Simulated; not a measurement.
# CsNdS2 (R-3m): how robust is the cRPA U?

Wanted: the sensitivity and cost of U and J for CsNdS2 (R-3m).

Calculated with an electronic-structure code; constrained RPA on LDA, plane waves, PAW.

Most raw output is cut from this account.

**1. The structure**

Symmetry: R-3m, No. 166, trigonal system. The conventional cell has a = 4.232 Å, b = 4.232 Å, c = 24.343 Å, α = 90.00°, β = 90.00°, γ = 120.00°. Nearest to Cs lie 6 S at 3.52 Å. Nd has 6 S at 2.88 Å nearest. S has 3 Nd at 2.88 Å and 3 Cs at 3.52 Å nearest. Farther neighbours and most contacts between anions are not listed.

The cell and positions are those that the Materials Project relaxed with its own functionals (PBE, PBE+U or r2SCAN), kept fixed. The program's search for lower electronic states was switched off, so nothing shows that the state found is the lowest. Spin-orbit coupling is left out unless a step names it. The default PAW set here is soft_2. Its files were made with PBE.

**2. Base: Nd f, bands v2 to c5, 4×4×4 mesh, medium accuracy**

Constrained RPA screens the interaction with every transition except those inside the target bands, which a later many-body model would treat itself.

input.yaml

```yaml
crystal:
  lattice:
    - [-6.679785, -3.68724486, 3.68724486]
    - [-3.68724486, -6.679785, 3.68724486]
    - [-3.68724486, -3.68724486, 6.679785]
  atoms:
    - { symbol: Cs, position: [0.0, 0.0, 0.0] }
    - { symbol: Nd, position: [0.5, 0.5, 0.5] }
    - { symbol: S, position: [0.77102832, 0.77102832, 0.77102832] }
    - { symbol: S, position: [0.22897168, 0.22897168, 0.22897168] }
kpoints:
  mp_grid: { grid: [6, 6, 6] }
hamiltonian:
  xc: lda
scf:
  occupations: { method: gaussian, width: 0.08 }
  n_extra_bands: 21
  max_iter: 150
  lower_state_search: "off"
output:
  crpa:
    kmesh: [4, 4, 4]
    target_bands: [v2, c5]
    projections: [{ species: Nd, l: f, shell: 4 }]
  local_orbitals:
    kmesh: [8, 8, 8]
    orbitals: [{ species: Nd, l: f, shell: 4 }]
    window: { bands: [v2, c5] }
    seedname: lo
```

Launch:

```sh
> dft run input.yaml --threads 4 --pin off --max-ram 9216MiB --backend cpu --events-out ev --progress --plain --runs-dir out
```

Elapsed: 14 min, on 4 threads of Arm Neoverse V1, shared host; peak memory 1.5 GiB.

This step gave:

* U: 4.302 eV
* U prime (inter-orbital): 3.244 eV
* J: 0.5108 eV
* bare V: 24.67 eV
* bare J: 0.6616 eV
* stated bound on U: 0.007211 eV
* U over bare V: 0.1744
* electrons in the window: 3.000
* head of the constrained inverse dielectric matrix: 0.1967
* least eigenvalue of the projection's overlap: 0.7764
* target functions: 7
* bands in the sums: 46
* r.m.s. miss of the model bands: 0.001428 eV
* width of the target bands: 0.4948 eV
* weight of the projected orbitals in the window: 0.9432

On the Nd f shell, screening brings the on-site interaction from 24.7 eV down to U = 4.30 eV.

**3. Changed: 2×2×2 mesh**

input.yaml, as its differences from that of step 2:

```diff
@@ -21,9 +21,4 @@
   crpa:
-    kmesh: [4, 4, 4]
+    kmesh: [2, 2, 2]
     target_bands: [v2, c5]
     projections: [{ species: Nd, l: f, shell: 4 }]
-  local_orbitals:
-    kmesh: [8, 8, 8]
-    orbitals: [{ species: Nd, l: f, shell: 4 }]
-    window: { bands: [v2, c5] }
-    seedname: lo
```

It took 56 s on 4 threads; peak memory 1.3 GiB; 3.6 min of CPU time.

This step gave:

```yaml
u: 4.362 eV
u_prime_inter_orbital: 3.305 eV
j: 0.5087 eV
bare_v: 24.79 eV
bare_j: 0.6640 eV
stated_bound_on_u: 0.006339 eV
u_over_bare_v: 0.1760
electrons_in_the_window: 3.000
head_of_the_constrained_inverse_dielectric_matrix: 0.1837
least_eigenvalue_of_the_projection_s_overlap: 0.7764
target_functions: 7
bands_in_the_sums: 46
width_of_the_target_bands: 0.4948 eV
weight_of_the_projected_orbitals_in_the_window: 0.9432
```

On the Nd f shell, screening brings the on-site interaction from 24.8 eV down to U = 4.36 eV.

**4. Changed: accuracy low**

input.yaml, as its differences from that of step 3:

```diff
@@ -21,4 +21,5 @@
   crpa:
-    kmesh: [2, 2, 2]
+    kmesh: [4, 4, 4]
     target_bands: [v2, c5]
     projections: [{ species: Nd, l: f, shell: 4 }]
+    accuracy: low
```

Elapsed: 9.4 min, on 4 threads; peak memory 1.4 GiB; 36 min of CPU time.

This step gave:

* U: 4.293 eV
* U prime (inter-orbital): 3.236 eV
* J: 0.5103 eV
* bare V: 24.67 eV
* bare J: 0.6616 eV
* stated bound on U: 0.05840 eV
* U over bare V: 0.1740
* electrons in the window: 3.000
* head of the constrained inverse dielectric matrix: 0.1964
* least eigenvalue of the projection's overlap: 0.7764
* target functions: 7
* bands in the sums: 46
* width of the target bands: 0.4948 eV
* weight of the projected orbitals in the window: 0.9432

On the Nd f shell, screening brings the on-site interaction from 24.7 eV down to U = 4.29 eV.

**5. Changed: sums over states on smooth products**

input.yaml, as its differences from that of step 4:

```diff
@@ -24,2 +24,5 @@
     projections: [{ species: Nd, l: f, shell: 4 }]
-    accuracy: low
+    accuracy: sum_over_states
+    pair_densities: pseudo
+    n_empty_bands: 36
+    ecut_chi: 136
```

It took 38 s on 4 threads; peak memory 0.71 GiB; 2.4 min of CPU time.

This variant gives U = 5.21 eV against 4.30 eV. It is a finite sum over empty states with no bound on its error and stays out of the table below.

**6. Changed: a window that cuts the target bands**

input.yaml, as its differences from that of step 5:

```diff
@@ -22,7 +22,3 @@
     kmesh: [4, 4, 4]
-    target_bands: [v2, c5]
+    target_bands: [v1, c6]
     projections: [{ species: Nd, l: f, shell: 4 }]
-    accuracy: sum_over_states
-    pair_densities: pseudo
-    n_empty_bands: 36
-    ecut_chi: 136
```

The job ended after 5.3 s (4 threads; peak memory 0.64 GiB).

The self-consistent loop converged; the step after it was not made. The program's words: cRPA refused: cRPA: at k-index 0 (counted from 0) a combination of the orbitals of output.crpa.projections has almost no weight in output.crpa.target_bands (least eigenvalue of their Gram matrix 1.22e-16, under 1e-3); select orbitals that those bands are made of

The fault put into this input: a window that cuts the target bands.

**7. Side by side**

Times are wall times on 4 threads of Arm Neoverse V1, shared host, good to a factor of about two.

| run | bare V (eV) | U (eV) | J (eV) | bound on U (eV) | width (eV) | time |
| --- | --- | --- | --- | --- | --- | --- |
| target window | 24.67 | 4.302 | 0.511 | 0.0072 | 0.49 | 14 min |
| 2×2×2 mesh | 24.79 | 4.362 | 0.509 | 0.0063 | 0.49 | 56 s |
| accuracy low | 24.67 | 4.293 | 0.510 | 0.0584 | 0.49 | 9.4 min |

**8. What came out**

| Item | Value |
| --- | --- |
| target window | U 4.30 eV, J 0.51 eV |
| 2×2×2 mesh | U 4.36 eV, J 0.51 eV |
| accuracy low | U 4.29 eV, J 0.51 eV |

2×2×2 mesh moves U by +0.06 eV at 0.067 times the time. Accuracy low moves U by −0.01 eV (within the solver's bounds, for the mean over orbitals). The printed bound covers the solver alone, not the mesh, and no denser mesh than the base was run. The parent state is non-magnetic and the interaction static (zero frequency); U depends on the window and the orbitals, so it belongs to this model alone.

[Paths, hosts, dates, memory and timing lines, banners, echoed tables and standing remarks are left out of the program output.]

[Logs are printed without paths, hosts, clocks, repeated set-up lines and the standing remarks that a program may print on its own settings, such as how far it seeks lower states.]

[Runs of the session that timed out or met a known fault of the program may be left out.]

[Hosts, paths, dates, database ids (printed as entryN), source tags and the programs' standing remarks are cut or masked in the printed files.]
